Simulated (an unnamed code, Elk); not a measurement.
## LuTlTeSe (model structure): what the settings do to the optical spectrum

Aim: to see which settings the spectrum of LuTlTeSe (model structure) depends on. The cell was made here by substitution or stacking, whether or not such a phase is known. It was built so: 1 of the 2 Te atoms of the cell replaced by Se in the R-3m structure of LuTlTe2. The cell is first relaxed with the unnamed code.

Program: Elk 11.2.3 (patched build). Level of theory: DFT, PBEsol, all-electron APW+lo, Dirac cores, scalar-relativistic bands, independent-particle optical response without local fields. Results are calculated unless marked as measured.

Report form: the programs' logs are mostly left out.

### Step 1. The starting structure

Symmetry: R3m, No. 160, trigonal system. The conventional cell has a = 4.258 Å, b = 4.258 Å, c = 23.748 Å, α = 90.00°, β = 90.00°, γ = 120.00°. Tl has 3 Te at 3.37 Å and 3 Se at 3.37 Å nearest. Lu has 3 Se at 2.96 Å and 3 Te at 2.96 Å nearest. Te has 3 Lu at 2.96 Å and 3 Tl at 3.37 Å nearest. Se has 3 Lu at 2.96 Å and 3 Tl at 3.37 Å nearest. 1 of the 2 Te atoms of the cell replaced by Se in the R-3m structure of LuTlTe2. Farther neighbours and most contacts between anions are not listed.

### Step 2. Relaxation

Spectra hang on bond lengths, so the cell is first brought to its minimum.

This step: DFT, PBEsol, plane-wave PAW, default files, scalar-relativistic, relaxation (unnamed code).

File input.yaml:

```yaml
crystal:
  lattice:
    - [2.12920797, 1.2292988, 7.91600688]
    - [-2.12920797, 1.2292988, 7.91600688]
    - [0.0, -2.45859759, 7.91600688]
  atoms:
    - { symbol: Tl, position: [0.0, 0.0, 0.0] }
    - { symbol: Lu, position: [0.5, 0.5, 0.5] }
    - { symbol: Te, position: [0.76399679, 0.76399679, 0.76399679] }
    - { symbol: Se, position: [0.23600321, 0.23600321, 0.23600321] }
kpoints:
  mp_grid: { grid: [6, 6, 6] }
scf:
  occupations: { method: fermi_dirac, width: 0.05 }
hamiltonian:
  xc: pbesol
output:
  forces: true
  stress: true
relax:
  f_tol: 0.02
  max_steps: 50
  cell: {}
```

Run with:

```console
$ dft run input.yaml --threads 2 --pin off --max-ram 5120MiB --backend cpu --events-out ev --progress --plain --runs-dir out
```

Elapsed: 60 s, on 2 threads of Arm Neoverse V2, shared host; peak memory 0.49 GiB; 2 min of CPU time.

The steps of the relaxation:

| step | energy less that of the first step (eV) | largest force component (eV/Å) | pressure (GPa) | volume (Å³) |
| --- | --- | --- | --- | --- |
| 1 | 0.0000 | 1.4541 | -2.11 | 124.32 |
| 2 | -0.1571 | 0.6169 | -0.81 | 120.07 |
| 3 | -0.1879 | 0.0347 | -0.40 | 118.65 |
| 4 | -0.1894 | 0.0106 | -0.24 | 118.09 |
| 5 | -0.1903 | 0.0082 | 0.00 | 117.42 |
| 6* | -0.1891 | 0.0080 | -0.01 | 117.42 |

Relaxation steps marked * repeat the geometry before them on a plane-wave basis chosen anew for their cell, so energy and pressure can jump there.

Forces are held to the 6 operations that the run works with; a distortion that breaks them can't arise in this run.

| conventional cell, symmetrised | before | after | change |
| --- | --- | --- | --- |
| a (Å) | 4.258 | 4.163 | -2.2 % |
| b (Å) | 4.258 | 4.163 | -2.2 % |
| c (Å) | 23.748 | 23.466 | -1.2 % |
| volume (Å³/atom) | 31.08 | 29.35 | -5.6 % |

The atoms that moved most (Å, as changes of fractional coordinates times the final cell):

| atom | dx | dy | dz | length |
| --- | --- | --- | --- | --- |
| Lu2 | 0.000 | 0.000 | 0.136 | 0.136 |
| Tl1 | 0.000 | 0.000 | -0.053 | 0.053 |
| Se4 | 0.000 | 0.000 | -0.042 | 0.042 |
| Te3 | 0.000 | 0.000 | -0.040 | 0.040 |

Final coordinates:

```xyz
4
Lattice="2.0817 1.2019 7.8219 -2.0817 1.2019 7.8219 0.0000 -2.4037 7.8219" Properties=species:S:1:pos:R:3 pbc="T T T"
Tl    0.0000    0.0000   -0.0535
Lu    0.0000    0.0000   11.8692
Te    0.0000    0.0000   17.8874
Se    0.0000    0.0000    5.4956
```

The relaxation ends with a largest force component of 0.0080 eV/Å and a pressure of -0.01 GPa.

### Step 3. Ground state

First the ground state: is it a metal or has it a gap?

This step: DFT, PBEsol, all-electron APW+lo, Dirac cores, scalar-relativistic bands, ground state (Elk 11.2.3 (patched build)).

File elk.in:

```
tasks
  0
  120

xctype
  22

nempty
  8

lorbcnd
  .true.

rgkmax
  7.0

swidth
  0.0018375

maxscl
  100

epsengy
  1e-05

sppath
  './'

avec
  3.9337885268 2.2711738679 14.7813360692
  -3.9337885268 2.2711738679 14.7813360692
  0.0000000000 -4.5423477266 14.7813360707

atoms
  4
  'Tl.in'
  1
  0.9977219419 0.9977219419 0.9977219419   0.000 0.000 0.000
  'Lu.in'
  1
  0.5058093038 0.5058093038 0.5058093038   0.000 0.000 0.000
  'Te.in'
  1
  0.7622730340 0.7622730340 0.7622730340   0.000 0.000 0.000
  'Se.in'
  1
  0.2341957203 0.2341957203 0.2341957203   0.000 0.000 0.000

ngridk
  6 6 6

vkloff
  0.2500 0.5000 0.6250
```

Run with:

```console
$ OMP_NUM_THREADS=2 elk
```

Numbers from this step:

| Property | Result |
| --- | --- |
| total energy | -44083 Ha |
| Fermi energy | 5.658 eV |
| DOS at the Fermi level | 3.82e-4 states/eV/cell |
| gap on the k-mesh | 0.7871 eV |
| direct gap on the mesh | 1.851 eV |

There is a gap, 0.79 eV on this mesh (points off the mesh can give less), so no carriers' term is needed.

### Step 4. Independent particles

The spectrum is a sum over vertical transitions between filled and empty bands at the fixed density, so many empty bands are needed.

This step: DFT, PBEsol, all-electron APW+lo, Dirac cores, scalar-relativistic bands, independent-particle optical response without local fields (Elk 11.2.3 (patched build)).

Edit elk.in of step 3 so:

```diff
@@ -1,4 +1,7 @@
 tasks
-  0
-  120
+  121
+
+optcomp
+  1 1
+  3 3
 
@@ -17,9 +20,7 @@
 swidth
-  0.0018375
+  0.0036749
 
-maxscl
-  100
-
-epsengy
-  1e-05
+wplot
+  400 100 0
+  0.0 0.73499
```

Run with:

```console
$ OMP_NUM_THREADS=2 elk
```

Read-outs, printed or worked out from the files:

```
electronic dielectric constant ε∞, mean over x, y and z (by symmetry where fewer were run) : 10.80
```

Sum at mesh points, not converged in k; values under the direct gap are tails of Lorentzian lines. Im ε against photon energy; read off at these points:

| photon energy (eV) | E ∥ x | E ∥ z |
| --- | --- | --- |
| 0.00 | 0 | 0 |
| 0.50 | 0.0763 | 0.0776 |
| 1.00 | 0.181 | 0.181 |
| 1.50 | 0.389 | 0.386 |
| 2.00 | 1.26 | 1.23 |
| 2.50 | 10.5 | 5.58 |
| 2.70 | 20.7 | 9.41 |
| 3.00 | 11.7 | 14.0 |
| 3.50 | 13.6 | 26.1 |
| 3.60 | 15.1 | 27.7 |
| 3.80 | 16.6 | 25.4 |
| 4.00 | 16.3 | 21.9 |
| 4.50 | 14.1 | 15.9 |
| 5.00 | 9.99 | 10.3 |
| 5.50 | 7.32 | 6.70 |
| 6.00 | 4.51 | 3.84 |
| 6.50 | 3.45 | 2.55 |
| 7.00 | 3.94 | 1.98 |
| 7.50 | 4.93 | 1.73 |
| 8.00 | 3.67 | 1.72 |
| 8.50 | 2.91 | 1.97 |
| 9.00 | 2.78 | 2.16 |
| 9.50 | 2.25 | 2.16 |
| 10.00 | 1.84 | 2.30 |
| 10.50 | 1.52 | 2.00 |
| 11.00 | 1.41 | 1.72 |
| 11.50 | 1.14 | 1.16 |
| 12.00 | 1.09 | 0.968 |
| 12.50 | 1.11 | 0.885 |
| 13.00 | 1.06 | 0.904 |
| 13.50 | 0.876 | 0.968 |
| 14.00 | 0.878 | 0.990 |
| 14.50 | 0.769 | 0.928 |
| 15.00 | 0.771 | 0.883 |
| 15.50 | 0.525 | 0.585 |
| 16.00 | 0.427 | 0.433 |
| 16.50 | 0.402 | 0.361 |
| 17.00 | 0.400 | 0.321 |
| 17.50 | 0.352 | 0.333 |
| 18.00 | 0.344 | 0.355 |

### Step 5. RPA with local fields

The induced potential is part of this response.

This step: DFT, PBEsol, all-electron APW+lo, Dirac cores, scalar-relativistic bands, RPA, optical limit (Elk 11.2.3 (patched build)).

Edit elk.in of step 4 so:

```diff
@@ -1,3 +1,9 @@
 tasks
-  121
+  320
+
+fxctype
+  1
+
+gmaxrf
+  2
```

Run with:

```console
$ OMP_NUM_THREADS=2 elk
```

The run was cut off at its time limit.

### Step 6. Loss at finite momentum

At finite momentum transfer the loss function −Im 1/ε shows plasmons and single-particle transitions.

This step: DFT, PBEsol, all-electron APW+lo, Dirac cores, scalar-relativistic bands, linear-response TDDFT with the ALDA kernel, finite momentum transfer (Elk 11.2.3 (patched build)).

Edit elk.in of step 5 so:

```diff
@@ -4,3 +4,3 @@
 fxctype
-  1
+  3
 
@@ -9,5 +9,4 @@
 
-optcomp
-  1 1
-  3 3
+vecql
+  0.3333333333 0.0000000000 0.0000000000
 
@@ -30,3 +29,3 @@
   400 100 0
-  0.0 0.73499
+  0.0 1.10248
```

Run with:

```console
$ OMP_NUM_THREADS=2 elk
```

The run was cut off at its time limit.

### Step 7. Scissors of 1 eV

A scissors shift moves all empty bands up rigidly, as a cheap stand-in for the quasiparticle correction.

This step: DFT, PBEsol, all-electron APW+lo, Dirac cores, scalar-relativistic bands, independent-particle optical response without local fields (Elk 11.2.3 (patched build)).

Edit elk.in of step 6 so:

```diff
@@ -1,12 +1,7 @@
 tasks
-  320
+  121
 
-fxctype
-  3
-
-gmaxrf
-  2
-
-vecql
-  0.3333333333 0.0000000000 0.0000000000
+optcomp
+  1 1
+  3 3
 
@@ -29,3 +24,6 @@
   400 100 0
-  0.0 1.10248
+  0.0 0.73499
+
+scissor
+  0.036749
```

Run with:

```console
$ OMP_NUM_THREADS=2 elk
```

Numbers from this step:

```
electronic dielectric constant ε∞, mean over x, y and z (by symmetry where fewer were run) : 8.831
```

The runs together, line E ∥ x. Im ε, E ∥ x against photon energy; read off at these points:

| photon energy (eV) | base run | scissors of 1 eV |
| --- | --- | --- |
| 0.00 | 0 | 0 |
| 0.50 | 0.0763 | 0.0336 |
| 1.00 | 0.181 | 0.0726 |
| 1.50 | 0.389 | 0.127 |
| 2.00 | 1.26 | 0.219 |
| 2.50 | 10.5 | 0.418 |
| 2.70 | 20.7 | 0.591 |
| 3.00 | 11.7 | 1.28 |
| 3.50 | 13.6 | 10.5 |
| 3.70 | 15.8 | 20.7 |
| 3.80 | 16.6 | 17.8 |
| 4.00 | 16.3 | 11.7 |
| 4.50 | 14.1 | 13.6 |
| 4.80 | 11.5 | 16.6 |
| 5.00 | 9.99 | 16.3 |
| 5.50 | 7.32 | 14.1 |
| 6.00 | 4.51 | 10.00 |
| 6.50 | 3.45 | 7.32 |
| 7.00 | 3.94 | 4.52 |
| 7.50 | 4.93 | 3.45 |
| 8.00 | 3.67 | 3.95 |
| 8.50 | 2.91 | 4.93 |
| 9.00 | 2.78 | 3.68 |
| 9.50 | 2.25 | 2.91 |
| 10.00 | 1.84 | 2.78 |
| 10.50 | 1.52 | 2.25 |
| 11.00 | 1.41 | 1.84 |
| 11.50 | 1.14 | 1.52 |
| 12.00 | 1.09 | 1.42 |
| 12.50 | 1.11 | 1.14 |
| 13.00 | 1.06 | 1.09 |
| 13.50 | 0.876 | 1.11 |
| 14.00 | 0.878 | 1.06 |
| 14.50 | 0.769 | 0.878 |
| 15.00 | 0.771 | 0.879 |
| 15.50 | 0.525 | 0.770 |
| 16.00 | 0.427 | 0.772 |
| 16.50 | 0.402 | 0.526 |
| 17.00 | 0.400 | 0.428 |
| 17.50 | 0.352 | 0.403 |
| 18.00 | 0.344 | 0.401 |

ε∞ goes from 10.8 to 8.83.

### Step 8. Broadening, 0.05 eV

Only the lines' width or shape changes, not the transitions.

Edit elk.in of step 7 so:

```diff
@@ -20,3 +20,3 @@
 swidth
-  0.0036749
+  0.0018375
 
@@ -25,5 +25,2 @@
   0.0 0.73499
-
-scissor
-  0.036749
```

Run with:

```console
$ OMP_NUM_THREADS=2 elk
```

Numbers from this step:

| Quantity | Value |
| --- | --- |
| electronic dielectric constant ε∞, mean over x, y and z (by symmetry where fewer were run) | 10.80 |

The Im ε, E ∥ x has structure finer than the step of the table below, so its rows give means over 1 eV, whole bins alone (the curve runs from 0 to 18.3 eV). Peaks (eV: height): base run 2.7: 20.7, 3.8: 16.6; broadening, 0.05 eV 2.7: 25.8, 3.8: 18.1.

The runs together, line E ∥ x. Table of Im ε, E ∥ x by photon energy; means over each step:

| photon energy (eV) | base run | broadening, 0.05 eV |
| --- | --- | --- |
| 1 | 0.197 | 0.0989 |
| 2 | 2.27 | 1.68 |
| 3 | 13.8 | 14.5 |
| 4 | 15.5 | 16.1 |
| 5 | 10.4 | 10.5 |
| 6 | 4.89 | 4.77 |
| 7 | 3.83 | 3.75 |
| 8 | 3.86 | 3.92 |
| 9 | 2.62 | 2.61 |
| 10 | 1.86 | 1.84 |
| 11 | 1.36 | 1.34 |
| 12 | 1.09 | 1.06 |
| 13 | 1.03 | 1.03 |
| 14 | 0.888 | 0.889 |
| 15 | 0.722 | 0.723 |
| 16 | 0.436 | 0.419 |
| 17 | 0.399 | 0.394 |

ε∞ stays at 10.8.

### Step 9. Long-range kernel, α = 0.5 with scissors of 1.5 eV

The long-range kernel −α/q² adds an attraction of electron and hole with one typed parameter; it suits continuum excitons, not bound series.

This step: DFT, PBEsol, all-electron APW+lo, Dirac cores, scalar-relativistic bands, linear-response TDDFT with the long-range kernel, α = 0.5, optical limit (Elk 11.2.3 (patched build)).

Edit elk.in of step 8 so:

```diff
@@ -1,3 +1,9 @@
 tasks
-  121
+  320
+
+fxctype
+  200
+
+gmaxrf
+  2
 
@@ -6,2 +12,5 @@
   3 3
+
+fxclrc
+  0.5 0.0
 
@@ -20,3 +29,3 @@
 swidth
-  0.0018375
+  0.0036749
 
@@ -25,2 +34,5 @@
   0.0 0.73499
+
+scissor
+  0.055124
```

Run with:

```console
$ OMP_NUM_THREADS=2 elk
```

The run was cut off at its time limit.

### Step 10. Ground state for the next step

The next step needs wave functions with its own mesh, basis or number of states, so the ground state is restarted with them.

This step: DFT, PBEsol, all-electron APW+lo, Dirac cores, scalar-relativistic bands, ground state (Elk 11.2.3 (patched build)).

Edit elk.in of step 9 so:

```diff
@@ -1,16 +1,4 @@
 tasks
-  320
-
-fxctype
-  200
-
-gmaxrf
-  2
-
-optcomp
-  1 1
-  3 3
-
-fxclrc
-  0.5 0.0
+  1
+  120
 
@@ -20,3 +8,3 @@
 nempty
-  8
+  24
 
@@ -29,10 +17,9 @@
 swidth
-  0.0036749
+  0.0018375
 
-wplot
-  400 100 0
-  0.0 0.73499
+maxscl
+  100
 
-scissor
-  0.055124
+epsengy
+  1e-05
```

Run with:

```console
$ OMP_NUM_THREADS=2 elk
```

### Step 11. More empty states

Transitions reach only as high as the empty bands summed, and the bands left out also lower the static response.

This step: DFT, PBEsol, all-electron APW+lo, Dirac cores, scalar-relativistic bands, independent-particle optical response without local fields (Elk 11.2.3 (patched build)).

Edit elk.in of step 10 so:

```diff
@@ -1,4 +1,7 @@
 tasks
-  1
-  120
+  121
+
+optcomp
+  1 1
+  3 3
 
@@ -17,9 +20,7 @@
 swidth
-  0.0018375
+  0.0036749
 
-maxscl
-  100
-
-epsengy
-  1e-05
+wplot
+  400 100 0
+  0.0 1.46997
```

Run with:

```console
$ OMP_NUM_THREADS=2 elk
```

Read-outs, printed or worked out from the files:

- electronic dielectric constant ε∞, mean over x, y and z (by symmetry where fewer were run): 10.89
- centre of weight of the strongest loss peak in the window: 16.57 eV

The Im ε, E ∥ x has structure finer than the step of the table below, so its rows give means over 1 eV, whole bins alone (the curve runs from 0 to 18.3 eV). Peaks (eV: height): base run 2.7: 20.7, 3.8: 16.6; more empty states 2.7: 20.7, 3.8: 16.6.

The runs together, line E ∥ x. Table of Im ε, E ∥ x by photon energy; means over each step:

| photon energy (eV) | base run | more empty states |
| --- | --- | --- |
| 1 | 0.197 | 0.197 |
| 2 | 2.27 | 2.30 |
| 3 | 13.8 | 13.8 |
| 4 | 15.5 | 15.5 |
| 5 | 10.4 | 10.4 |
| 6 | 4.89 | 4.89 |
| 7 | 3.83 | 3.84 |
| 8 | 3.86 | 3.85 |
| 9 | 2.62 | 2.62 |
| 10 | 1.86 | 1.86 |
| 11 | 1.36 | 1.35 |
| 12 | 1.09 | 1.09 |
| 13 | 1.03 | 1.03 |
| 14 | 0.888 | 0.888 |
| 15 | 0.722 | 0.722 |
| 16 | 0.436 | 0.436 |
| 17 | 0.399 | 0.399 |

ε∞ goes from 10.8 to 10.9.

### Step 12. Result

Missteps, static runs and runs along another axis are left out of this table.

The series side by side:

| no. | run | electronic dielectric constant ε∞, mean over x, y and z (by symmetry where fewer were run) |
| --- | --- | --- |
| 1 | independent particles | 10.80 |
| 2 | scissors of 1 eV | 8.831 |
| 3 | broadening, 0.05 eV | 10.80 |
| 4 | more empty states | 10.89 |

### Step 13. What came out

```yaml
electronic_dielectric_constant_eps_infinity_mean_over_x_y_and_z_by_symmetry_where_fewer_were_run_independent_particles: 10.8
```

What this shows: ε∞ moves most in “scissors of 1 eV” (-18 %). It changes by under 1 % in “more empty states” and “broadening, 0.05 eV”. On the mesh the gap is 0.79 eV and the least direct gap 1.85 eV, so on this mesh the band edges lie at different points. Across the runs of step 12 the electronic dielectric constant ε∞, mean over x, y and z (by symmetry where fewer were run) runs from 8.83 (scissors of 1 eV) to 10.9 (more empty states). Excitons and phonon-assisted transitions are missing, and so are local fields; PBEsol gaps are as a rule too small, which pulls the onset down and ε∞ up, while the missing spin-orbit coupling works the other way with such heavy atoms. Spin-orbit coupling is left out although heavy atoms are present. The curves end at 18 eV, about where the summed bands run out. In the base run the sum runs over mesh points 0.29 Å⁻¹ apart with no interpolation, so peaks are partly noise of the mesh and static values carry its error. The mesh is shifted off Γ, so gaps read from it can miss the band edges. Besides steps told in other documents, this task had 3 steps that ran out of time; those not told in a step above aren't shown.

[Machine, clock and banner lines and Python warnings are left out of the logs.]

[Logs are printed without paths, hosts, clocks, repeated set-up lines and the standing remarks that a program may print on its own settings, such as how far it seeks lower states.]

[Hosts, paths, dates, database ids (printed as entryN), source tags and the programs' standing remarks are cut or masked in the printed files.]
